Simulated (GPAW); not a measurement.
Two runs for the S K edge of atom 2 in TaS2 (R-3m). Run A: GPAW, LDA, excited-electron core hole (neutral cell), 9-atom cell with 5.8 Å between holes, 4×4×4 k points, dipole transitions, Gaussian full width 0.9 eV up to 4 eV, rising linearly to 3.5 eV at 25 eV, without spin-orbit coupling. Run B differs in one choice.

Energy from the lowest empty level; intensity scaled to a mean of 1 over the first 20 eV:

```csv
E (eV),A,B
-2.00,0.00,0.00
-1.25,0.00,0.00
-0.50,0.07,0.09
0.25,0.75,0.80
1.00,1.04,1.09
1.75,0.88,0.83
2.50,0.68,0.80
3.25,1.47,1.92
4.00,1.48,1.21
4.75,0.86,0.92
5.50,0.88,1.04
6.25,1.17,1.09
7.00,0.93,0.70
7.75,1.00,1.08
8.50,1.32,1.37
9.25,1.34,1.38
10.00,1.35,1.39
10.75,1.34,1.30
11.50,1.16,1.02
12.25,0.91,0.79
13.00,0.78,0.71
13.75,0.73,0.67
14.50,0.70,0.70
15.25,0.76,0.80
16.00,0.87,0.88
16.75,0.92,0.87
17.50,0.89,0.85
18.25,0.86,0.86
19.00,0.87,0.89
19.75,0.90,0.92
20.50,0.92,0.95
21.25,0.94,0.97
22.00,0.94,0.93
22.75,0.91,0.85
23.50,0.83,0.76
24.25,0.75,0.71
25.00,0.69,0.69
25.75,0.67,0.72
26.50,0.69,0.75
27.25,0.72,0.80
28.00,0.76,0.85
28.75,0.81,0.89
29.50,0.86,0.94
30.25,0.91,1.00
31.00,0.96,1.05
31.75,1.02,1.10
```

The database entry behind the starting cell has ideal inner coordinates that were not refined, so it need not match the best structure at ambient conditions.

What was changed?
a) the k mesh of the spectrum
b) the plane-wave cutoff
c) the size of the supercell
d) the volume of the cell

(d): run B changes the volume scale from 1 to 1.06. The scaled spectrum changes by 11 % r.m.s. The highest intensity below 16 eV goes from 3.6 eV (1.81) to 3.4 eV (1.98). Other settings could leave a like mark; this is the one that was changed.

What the underlying runs cost (GPAW, LDA, TaS2, cutoff 430 eV), all on 2 MPI ranks of Arm Neoverse V2, shared host:

| run | atoms | k-mesh | spectrum's k-mesh | empty bands | core hole | wall time |
| --- | --- | --- | --- | --- | --- | --- |
| SCF | 3 | 9×9×9 | – | – | – | 74 s |
| core-level spectrum | 9 | 4×4×3 | 4×4×4 | 122 | XCH | 4.4 min |
| core-level spectrum | 9 | 4×4×3 | 4×4×4 | 128 | XCH | 5 min |

[Banner, clock and machine lines of the logs are left out without a mark of their own.]

[Logs are printed without paths, hosts, clocks, repeated set-up lines and the standing remarks that a program may print on its own settings, such as how far it seeks lower states.]

[Hosts, paths, dates, database ids (printed as entryN), source tags and the programs' standing remarks are cut or masked in the printed files.]

[Lists of maxima count a maximum above −3 eV only where it reaches 4 % of the highest in the window and stands out from its surroundings by 2 % of it (1.5 % where it reaches 55 %); shoulders and weaker maxima are passed over, and of the rest the first, up to two pre-edge ones and the few strongest are named.]
